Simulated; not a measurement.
**Optical response of a layer of MnSO (model structure)**

Wanted: the polarisability per area and the absorbance of a MnSO (model structure) sheet. The cell was made here by substitution or stacking, whether or not such a phase is known.

Main program and level: unnamed code; DFT, PBE, plane-wave PAW, default files, scalar-relativistic, independent-particle optical response without local fields.

### 1. The starting structure

The cell holds 3 atoms: 1 Mn, 1 S and 1 O. Its edges and angles: a = 3.227 Å, b = 3.227 Å, c = 28.085 Å, α = 90.0°, β = 90.0°, γ = 60.0°. The O of the upper face replaced by S in a single layer of MnO2. Vacuum lies along c. The height across the vacuum is the one that the program set for its solve, not the one typed.

### 2. Relaxation

Spectra hang on bond lengths, so the cell is first brought to its minimum.

This step: DFT, PBE, plane-wave PAW, default files, scalar-relativistic, relaxation.

File input.yaml:

```yaml
crystal:
  lattice:
    - [3.22689228, 0.0, 0.0]
    - [1.61344614, 2.7945707, 0.0]
    - [0.0, 0.0, 17.89689073]
  atoms:
    - { symbol: Mn, position: [0.66666667, 0.66666667, 0.5], spin: 4.0 }
    - { symbol: S, position: [0.0, 0.0, 0.55985891] }
    - { symbol: O, position: [0.33333333, 0.33333333, 0.44014109] }
  periodic: [true, true, false]
magnetization:
  spin_polarized: true
kpoints:
  mp_grid: { grid: [9, 9, 1] }
scf:
  occupations: { method: fermi_dirac, width: 0.05 }
hamiltonian:
  xc: pbe
  pseudopotentials: { kind: paw }
output:
  forces: true
  stress: true
relax:
  f_tol: 0.02
  max_steps: 50
  cell: {}
```

Run with:

```console
$ dft run input.yaml --threads 4 --pin off --max-ram 8192MiB --backend cpu --events-out ev --progress --plain --runs-dir out
```

Numbers of over 12 decimals in the logs are rounded to 6 here.

Log:

```text
Warning: crystal.periodic: the lattice vector that does not repeat stood 0.000° off the slab's normal, 17.897 Å along it as the deck builds it. The run solves the slab on a vector along the normal, 28.085 Å long, with every atom where it was (on the deck's vector they left 15.75 Å outside them, and the widest stretch free of ions among them is 1.07 Å). A fractional position that the run reports is one of the run's ce [...]
crystal.periodic: the lattice vector that does not repeat stood 0.000° off the slab's normal, 17.897 Å along it as the deck builds it. The run solves the slab on a vector along the normal, 28.085 Å long, with every atom where it was (on the deck's vector they left 15.75 Å outside them, and the widest stretch free of ions among them is 1.07 Å). A fractional position that the run reports is one of the run's cell, which [...]
Engine: dft, x86_64-unknown-linux-gnu
Pseudopotentials: kind: paw
Pseudopotential: Mn, paw, valence charge 15, recommended cutoff 420 eV (normal), Mn.paw
Pseudopotential: S, paw, valence charge 6, recommended cutoff 420 eV (normal), S.paw
Pseudopotential: O, paw, valence charge 6, recommended cutoff 420 eV (normal), O.paw
Functional definition: PBE
  parameter kappa = 0.804
  parameter beta = 0.066725
  exchange = pbe_x(kappa = kappa, mu = beta*pi^2/3)
  correlation = pbe_c(beta = beta)
Crystal: 3 atoms, lattice volume = 253.266 Å³
Basis set: ecut = 420 eV, 5025 PW (Γ), exchange–correlation on 48×48×384 points (8 copies of the dense FFT grid, shifted against one another)
Bands: 20, of which v1, the nominal top of the filled ones, is band 14 counted from 1 (13 counted from 0)
Symmetry: 6 space group operations
Space group: P3m1 (ITA 156), of the structure as read, at distance tolerance 6.3e-5 Å
Magnetic group: BNS 156.49 (UNI 1279), of the structure as read, at distance tolerance 6.3e-5 Å
k-points: 12 of 81 (time reversal used)
Non-local potential: Mn, projectors of the file, l = 0: 3, l = 1: 2, l = 2: 3, l = 3: 1
Non-local potential: S, projectors of the file, l = 0: 2, l = 1: 2, l = 2: 2
Non-local potential: O, projectors of the file, l = 0: 2, l = 1: 2, l = 2: 1
PAW form: soft (Blöchl's): semilocal exchange-correlation on the pseudo side does not see the compensation charge
PAW one-centre angular grid: Mn, 590 points (default); XC on 64 Gauss nodes
PAW one-centre angular grid: S, 110 points (default); XC on 64 Gauss nodes
PAW one-centre angular grid: O, 110 points (default); XC on 64 Gauss nodes
Initial density: superposition of atomic densities (neutral atoms: chi_scale 0, normalization atom)
Starting moments: Σ|m| = 4 μB on 1 of 3 sites
Initial wavefunctions: pseudopotential atomic-orbital guess
Functional: x = pbe(κ = 0.804, μ = 0.219515), c = pbe(β = 0.066725)
SCF iter   1: F=—  HF=-5369.956464 eV  |F-HF|=—  |Δ(HF+E_count)|=         —  Δρ=3.95e-2 (↑3.95e-2 ↓2.66e-2)  dr2=1.26e1  dr2_m=5.33e-1  M=3.000 μB ∫|m|=3.522 μB  β_m=0.30  ethr=3.10e-3  ⟨swp⟩=14.1  Hψ=4194  notcnv=0
Mixer restart at iter 1: flushing history
preconditioner: auto → none  [insulator: Δε(μ)=1.314 eV  Ē_g=11.516 eV  σ=0.050 eV  W_gap=1.00  n_scr=16 (ndim 8)  ℏωp=10.2 eV  f_vac=0.794  D(μ)=0.00/eV (n_scr^D=0)  ε∞_Penn≈1.8]
SCF iter   2: F=—  HF=-5369.014156 eV  |F-HF|=—  |Δ(HF+E_count)|=   9.42e-1  Δρ=4.41e-2 (↑4.41e-2 ↓3.42e-2)  dr2=3.59e1  dr2_m=1.64e-1  M=2.993 μB ∫|m|=3.742 μB  β_m=0.18  ethr=3.10e-3  ⟨swp⟩=5.5  Hψ=1630  notcnv=0  defer=34  recentre
SCF iter   3: F=—  HF=-5367.995594 eV  |F-HF|=—  |Δ(HF+E_count)|=    1.02e0  Δρ=1.89e-2 (↑1.89e-2 ↓1.43e-2)  dr2=3.97e0  dr2_m=2.19e-1  M=3.000 μB ∫|m|=3.580 μB  β_m=0.20  ethr=3.10e-3  ⟨swp⟩=5.8  Hψ=1750  notcnv=0  defer=11
SCF iter   4: F=—  HF=-5367.517255 eV  |F-HF|=—  |Δ(HF+E_count)|=   4.78e-1  Δρ=9.05e-3 (↑9.05e-3 ↓8.08e-3)  dr2=1.23e-1  dr2_m=1.14e-1  M=3.000 μB ∫|m|=3.552 μB  β_m=0.28  ethr=3.10e-3  ⟨swp⟩=3.4  Hψ=964  notcnv=0  defer=33
SCF iter   5: F=—  HF=-5367.860093 eV  |F-HF|=—  |Δ(HF+E_count)|=         —  Δρ=1.08e-2 (↑2.75e-3 ↓1.08e-2)  dr2=3.01e-1  dr2_m=8.92e-2  M=3.000 μB ∫|m|=3.258 μB  β_m=0.31  ethr=4.55e-4  ⟨swp⟩=4.5  Hψ=1324  notcnv=0  defer=36
SCF iter   6: F=—  HF=-5367.890877 eV  |F-HF|=—  |Δ(HF+E_count)|=   3.08e-2  Δρ=6.42e-3 (↑2.79e-3 ↓6.42e-3)  dr2=9.55e-2  dr2_m=4.65e-2  M=3.000 μB ∫|m|=3.234 μB  β_m=0.51  ethr=4.55e-4  ⟨swp⟩=4.0  Hψ=1029  notcnv=0  defer=28
SCF iter   7: F=—  HF=-5367.905863 eV  |F-HF|=—  |Δ(HF+E_count)|=   1.50e-2  Δρ=2.25e-3 (↑2.25e-3 ↓1.76e-3)  dr2=2.56e-3  dr2_m=8.65e-3  M=3.000 μB ∫|m|=3.221 μB  β_m=0.57  ethr=3.54e-4  ⟨swp⟩=3.8  Hψ=1054  notcnv=0  defer=28
SCF iter   8: F=—  HF=-5367.907542 eV  |F-HF|=—  |Δ(HF+E_count)|=   1.68e-3  Δρ=9.20e-4 (↑9.20e-4 ↓3.36e-4)  dr2=4.09e-3  dr2_m=3.23e-4  M=3.000 μB ∫|m|=3.217 μB  β_m=0.54  ethr=9.47e-6  ⟨swp⟩=4.1  Hψ=1333  notcnv=0  defer=24
SCF iter   9: F=—  HF=-5367.907622 eV  |F-HF|=—  |Δ(HF+E_count)|=   8.07e-5  Δρ=5.40e-4 (↑5.40e-4 ↓2.15e-4)  dr2=2.77e-3  dr2_m=7.69e-5  M=3.000 μB ∫|m|=3.216 μB  β_m=0.61  ethr=9.47e-6  ⟨swp⟩=2.2  Hψ=672  notcnv=0  defer=24
SCF iter  10: F=—  HF=-5367.907546 eV  |F-HF|=—  |Δ(HF+E_count)|=   7.60e-5  Δρ=1.96e-4 (↑1.96e-4 ↓7.65e-5)  dr2=3.99e-4  dr2_m=1.03e-5  M=3.000 μB ∫|m|=3.215 μB  β_m=0.70  ethr=9.47e-6  ⟨swp⟩=2.3  Hψ=636  notcnv=0  defer=24
SCF iter  11: F=—  HF=-5367.907609 eV  |F-HF|=—  |Δ(HF+E_count)|=   6.27e-5  Δρ=4.08e-5 (↑4.08e-5 ↓3.29e-5)  dr2=7.96e-6  dr2_m=2.02e-6  M=3.000 μB ∫|m|=3.215 μB  β_m=0.85  ethr=1.48e-6  ⟨swp⟩=3.0  Hψ=838  notcnv=0  defer=24
SCF iter  12: F=—  HF=-5367.907615 eV  |F-HF|=—  |Δ(HF+E_count)|=   5.38e-6  Δρ=4.37e-5 (↑4.37e-5 ↓3.70e-5)  dr2=1.67e-5  dr2_m=6.98e-8  M=3.000 μB ∫|m|=3.215 μB  β_m=0.85  ethr=2.95e-8  ⟨swp⟩=3.3  Hψ=1004  notcnv=0  defer=24
SCF iter  13: F=—  HF=-5367.907613 eV  |F-HF|=—  |Δ(HF+E_count)|=   1.87e-6  Δρ=1.72e-5 (↑1.72e-5 ↓1.53e-5)  dr2=7.35e-6  dr2_m=1.06e-7  M=3.000 μB ∫|m|=3.215 μB  β_m=0.58  ethr=2.95e-8  ⟨swp⟩=2.5  Hψ=839  notcnv=0  defer=24
SCF iter  14: F=—  HF=-5367.907612 eV  |F-HF|=—  |Δ(HF+E_count)|=   5.87e-7  Δρ=2.50e-6 (↑1.81e-6 ↓2.50e-6)  dr2=1.83e-8  dr2_m=5.49e-9  M=3.000 μB ∫|m|=3.215 μB  β_m=0.67  ethr=2.72e-8  ⟨swp⟩=2.6  Hψ=718  notcnv=0  defer=24
SCF iter  15: F=-5367.907612 eV  HF=-5367.907612 eV  |F-HF|=3.36e-8  |Δ(HF+E_count)|=   7.25e-9  Δρ=1.98e-6 (↑1.56e-6 ↓1.98e-6)  dr2=3.72e-8  dr2_m=5.68e-10  M=3.000 μB ∫|m|=3.215 μB  ethr=6.77e-11  ⟨swp⟩=3.0  Hψ=2245  notcnv=0
SCF 1 converged in 15 iterations: F = -5367.907612 eV  dr2 = 3.72e-8
[...]
SCF 3 converged in 10 iterations: F = -5368.814474 eV  dr2 = 2.88e-7
relax step   3: F+E_penalty+E_count = -5368.81447385 eV  Δ(F+E_penalty+E_count) = -1.324e-1 eV  max|allowed force component| = 1.247e0 eV/Å  Δτ_max = 0.0506 Å  P = -2.207 N/m  Ω = 241.060 Å³  energy of the carried Pulay correction = +4.098e-3 eV  fix = [c, alpha, beta]  reactions: c -0.000 N/m  (10 SCF iters, dr2 threshold 3.00e-7 eV, accepted)
[...]
relax step   4: F+E_penalty+E_count = -5368.87512807 eV  Δ(F+E_penalty+E_count) = -6.065e-2 eV  max|allowed force component| = 4.300e-1 eV/Å  Δτ_max = 0.0549 Å  P = +1.152 N/m  Ω = 229.700 Å³  energy of the carried Pulay correction = +8.098e-3 eV  fix = [c, alpha, beta]  reactions: c +0.000 N/m  (10 SCF iters, dr2 threshold 3.00e-7 eV, accepted)
[...]
relax step   5: F+E_penalty+E_count = -5368.88249659 eV  Δ(F+E_penalty+E_count) = -7.369e-3 eV  max|allowed force component| = 6.209e-2 eV/Å  Δτ_max = 0.0206 Å  P = -0.230 N/m  Ω = 231.774 Å³  energy of the carried Pulay correction = +7.354e-3 eV  fix = [c, alpha, beta]  reactions: c -0.000 N/m  (10 SCF iters, dr2 threshold 3.00e-7 eV, accepted)
[...]
relax step   6: F+E_penalty+E_count = -5368.88287148 eV  Δ(F+E_penalty+E_count) = -3.749e-4 eV  max|allowed force component| = 6.864e-3 eV/Å  Δτ_max = 0.0032 Å  P = +0.017 N/m  Ω = 231.436 Å³  energy of the carried Pulay correction = +7.475e-3 eV  fix = [c, alpha, beta]  reactions: c +0.000 N/m  (9 SCF iters, dr2 threshold 2.41e-7 eV, accepted)
[...]
relax step   7: F+E_penalty+E_count = -5368.87835132 eV  Δ(F+E_penalty+E_count) = +4.520e-3 eV  max|allowed force component| = 7.808e-3 eV/Å  Δτ_max = 0.0000 Å  P = -0.093 N/m  Ω = 231.436 Å³  fix = [c, alpha, beta]  reactions: c -0.000 N/m  stress off target by 9.27e-2 N/m on what of the cell is left free  SCF on the basis re-selected at this cell (its energy is not comparable with the rows above)  (13 SCF iters)
[...]
relax step   8: F+E_penalty+E_count = -5368.87851232 eV  Δ(F+E_penalty+E_count) = -1.610e-4 eV  max|allowed force component| = 6.578e-4 eV/Å  Δτ_max = 0.0012 Å  P = -0.004 N/m  Ω = 231.096 Å³  energy of the carried Pulay correction = +1.208e-4 eV  fix = [c, alpha, beta]  reactions: c -0.000 N/m  (9 SCF iters, dr2 threshold 1.46e-8 eV, accepted)
iter 1 solved again at ethr=6.73e-7 eV; its pass at ethr=3.10e-3 eV (dr2=1.82e-4 eV) is discarded
SCF iter   1: F=—  HF=-5368.878321 eV  |F-HF|=—  |Δ(HF+E_count)|=         —  Δρ=2.77e-6 (↑2.77e-6 ↓2.45e-6)  dr2=5.16e-8  dr2_m=9.76e-10  M=3.002 μB ∫|m|=3.208 μB  β_m=0.65  ethr=6.73e-7  ⟨swp⟩=4.9  Hψ=6081  notcnv=0
eigensolver tolerance schedule: the retry pair's looser diagonalisation over-reported the residual by 3518.36 of it (diagonalisation noise at 3.23 of the residual, at the tolerance the schedule requests for it); recorded, not acted on — ethr = c·dr2/N_el stays at c = 1.0e-1
preconditioner: auto → none  [insulator: Δε(μ)=0.314 eV  Ē_g=10.381 eV  σ=0.050 eV  W_gap=0.92  n_scr=16 (ndim 8)  ℏωp=10.6 eV  f_vac=0.796  D(μ)=0.05/eV (n_scr^D=0)  ε∞_Penn≈2.1]
SCF iter   2: F=—  HF=-5368.878397 eV  |F-HF|=—  |Δ(HF+E_count)|=   7.62e-5  Δρ=4.74e-6 (↑4.74e-6 ↓3.89e-6)  dr2=5.60e-7  dr2_m=2.77e-9  M=3.002 μB ∫|m|=3.208 μB  β_m=0.30  ethr=1.91e-10  ⟨swp⟩=5.2  Hψ=1513  notcnv=0
SCF iter   3: F=—  HF=-5368.878397 eV  |F-HF|=—  |Δ(HF+E_count)|=   2.34e-9  Δρ=1.03e-6 (↑1.03e-6 ↓9.81e-7)  dr2=2.31e-9  dr2_m=9.57e-11  M=3.002 μB ∫|m|=3.208 μB  β_m=0.40  ethr=1.91e-10  ⟨swp⟩=2.7  Hψ=742  notcnv=0
SCF iter   4: F=—  HF=-5368.878397 eV  |F-HF|=—  |Δ(HF+E_count)|=   1.05e-8  Δρ=5.68e-7 (↑5.68e-7 ↓5.13e-7)  dr2=1.60e-9  dr2_m=2.86e-11  M=3.002 μB ∫|m|=3.208 μB  β_m=0.51  ethr=8.54e-12  ⟨swp⟩=3.5  Hψ=898  notcnv=0
SCF iter   5: F=—  HF=-5368.878397 eV  |F-HF|=—  |Δ(HF+E_count)|=   5.85e-9  Δρ=1.10e-7 (↑1.10e-7 ↓1.09e-7)  dr2=1.57e-10  dr2_m=4.26e-12  M=3.002 μB ∫|m|=3.208 μB  β_m=0.60  ethr=5.91e-12  ⟨swp⟩=2.5  Hψ=784  notcnv=0
SCF iter   6: F=—  HF=-5368.878397 eV  |F-HF|=—  |Δ(HF+E_count)|=  1.55e-11  Δρ=1.10e-7 (↑1.10e-7 ↓3.77e-8)  dr2=3.14e-11  dr2_m=6.32e-12  M=3.002 μB ∫|m|=3.208 μB  β_m=0.54  ethr=1.00e-12  ⟨swp⟩=3.3  Hψ=949  notcnv=0
SCF iter   7: F=—  HF=-5368.878397 eV  |F-HF|=—  |Δ(HF+E_count)|=  4.55e-12  Δρ=2.41e-8 (↑2.41e-8 ↓2.18e-8)  dr2=1.53e-12  dr2_m=5.05e-13  M=3.002 μB ∫|m|=3.208 μB  β_m=0.65  ethr=1.00e-12  ⟨swp⟩=1.2  Hψ=503  notcnv=0
SCF iter   8: F=-5368.878397 eV  HF=-5368.878397 eV  |F-HF|=2.64e-11  |Δ(HF+E_count)|=  1.09e-11  Δρ=3.48e-8 (↑2.38e-8 ↓3.48e-8)  dr2=9.22e-12  dr2_m=1.40e-13  M=3.002 μB ∫|m|=3.208 μB  ethr=1.00e-12  ⟨swp⟩=7.1  Hψ=2570  notcnv=0
SCF 9 converged in 8 iterations: F = -5368.878397 eV  dr2 = 9.22e-12
relax step   9: F+E_penalty+E_count = -5368.87839695 eV  Δ(F+E_penalty+E_count) = +1.154e-4 eV  max|allowed force component| = 6.900e-4 eV/Å  Δτ_max = 0.0000 Å  P = -0.006 N/m  Ω = 231.096 Å³  fix = [c, alpha, beta]  reactions: c -0.000 N/m  stress off target by 6.49e-3 N/m on what of the cell is left free  SCF on the basis re-selected at this cell (its energy is not comparable with the rows above)  (8 SCF iters)
basis re-selected at this cell: Δ(F+E_penalty+E_count) = +1.154e-4 eV, ΔP = -0.002 N/m vs the last step (what re-selecting the basis moved, of the pressure what is left beyond the Pulay correction that the steps carried, after the strain that the cell walked since its last selection, with what the two solves' SCF thresholds leave and, on support functions, any second-order correction that the steps lacked; it is no m [...]
SCF converged after 8 iterations
Magnetization: 3.0016 μB (15.0008 up, 11.9992 down)
Absolute magnetization: 3.2079 μB (∫|ρ↑−ρ↓|, with the PAW one-centre terms)
Spin contamination: 0.0642 ħ² per cell (⟨S²⟩ above its minimum at these occupations)
Per-site moments (μB) at R_I (Å): [(2.514237, 0.812446), (-0.068159, 0.949054), (0.171006, 0.812446)]
Free energy (F): -5368.878397 eV
Harris-Foulkes:  -5368.878397 eV  (|F-HF|=2.64e-11)
Internal energy: -5368.877781 eV  (E = F + TS)
E sigma→0 (E₀):  -5368.878089 eV
Entropy (-TS):   -0.000616 eV (-0.205 meV/atom)
Fermi energy:    -6.072309 eV
--- Per-component energies (eV) ---
  E_band       = -728.932905
  E_kinetic    = 581.480317
  E_local      = -50583.307297  (includes V_loc(G=0)·N_el)
  E_nonlocal   = 317.187465
  E_hartree    = 24807.899543
  E_xc         = -283.646520
  E_vxc        = -325.827846  (∫ρ·V_xc dr)
  E_paw        = -2055.813447  (= ΣΔE_a)
  E_vpaw       = -334.267159  (= ΣTr[D̂ρ^β])
  E_aug_tail   = 0.002378  (compensation charges beyond the density's cutoff)
  E_ewald      = 21847.319780
  E_smearing   = -0.000616  (= −TS)
  E_closure    = 0.000000  (closes the sum)
  Σ components = -5368.878397   (vs F -5368.878397, Δ=0.00e0)
--- Forces (eV/Å), atoms counted from 1 ---
  atom   1  Mn    -0.00000000     0.00000000    -0.00069009
  atom   2  S      0.00000000     0.00000000     0.00065121
  atom   3  O      0.00000000     0.00000000     0.00003848
  max |Σ_I F_I| component: 3.89e-7 eV/Å
--- 2D stress c σ (N/m, compression-positive) ---
       -0.006486       0.000000       0.000000
        0.000000      -0.006486      -0.000000
        0.000000      -0.000000      -0.000000
  P = ½ c Tr σ = -0.0065 N/m
--- Relaxed structure (7 steps of the walk, 7 accepted, 2 SCFs on fresh bases) ---
  F+E_penalty+E_count = -5368.87839695 eV   max|allowed force component| = 6.900e-4 eV/Å   (the final SCF, on the basis selected at the relaxed cell)
  cell:  # Å, volume = 231.0960 Å³
    - [3.082425, 0, 0]
    - [1.541212, 2.669458, 0]
    - [0, 0, 28.085153]
  atoms:
    - { symbol: Mn, position: [0.666667, 0.666667, 0.311327] }
    - { symbol: S, position: [0, 0, 0.363247] }
    - { symbol: O, position: [0.333333, 0.333333, 0.281281] }
```

Elapsed: 18 s, on 4 threads of Intel Xeon 6975P-C (Granite Rapids), shared host; peak memory 0.63 GiB.

With the open boundary the program solves in a cell lengthened to 28.1 Å along the normal; volumes below are of that cell.

Step by step:

```
step  energy less that of the first step (eV)  largest force component (eV/Å)  volume (Å³)
   1                                   0.0000                          5.3742       253.27
   2                                  -0.7745                          2.2792       246.31
   3                                  -0.9069                          1.2470       241.06
   4                                  -0.9675                          0.4300       229.70
   5                                  -0.9749                          0.0621       231.77
   6                                  -0.9753                          0.0069       231.44
  7*                                  -0.9707                          0.0078       231.44
   8                                  -0.9709                          0.0007       231.10
  9*                                  -0.9708                          0.0007       231.10
```

Relaxation steps marked * repeat the geometry before them on a plane-wave basis chosen anew for their cell, so energy and pressure can jump there.

The run keeps the 6 symmetry operations that it works with, so distortions that break them were not tested.

```
cell as run  before  after  change
      a (Å)   3.227  3.082  -4.5 %
      b (Å)   3.227  3.082  -4.5 %
```

The atoms that moved most (Å, along periodic axes as changes of fractional coordinates times the final cell, across vacuum about the mean position):

```
atom     dx     dy      dz  length
 Mn1  0.000  0.000  -0.205   0.205
  S2  0.000  0.000   0.182   0.182
  O3  0.000  0.000   0.023   0.023
```

Final coordinates:

```xyz
3
Lattice="3.0824 0.0000 0.0000 1.5412 2.6695 0.0000 0.0000 0.0000 28.0852" Properties=species:S:1:pos:R:3
Mn    3.0824    1.7796    8.7437
S     0.0000    0.0000   10.2018
O     1.5412    0.8898    7.8998
```

The relaxation ends with a largest force component of 6.9e-4 eV/Å.

[end of part 1 of 2]

[Logs are printed without paths, hosts, clocks, repeated set-up lines and the standing remarks that a program may print on its own settings, such as how far it seeks lower states.]

[Hosts, paths, dates, database ids (printed as entryN), source tags and the programs' standing remarks are cut or masked in the printed files.]
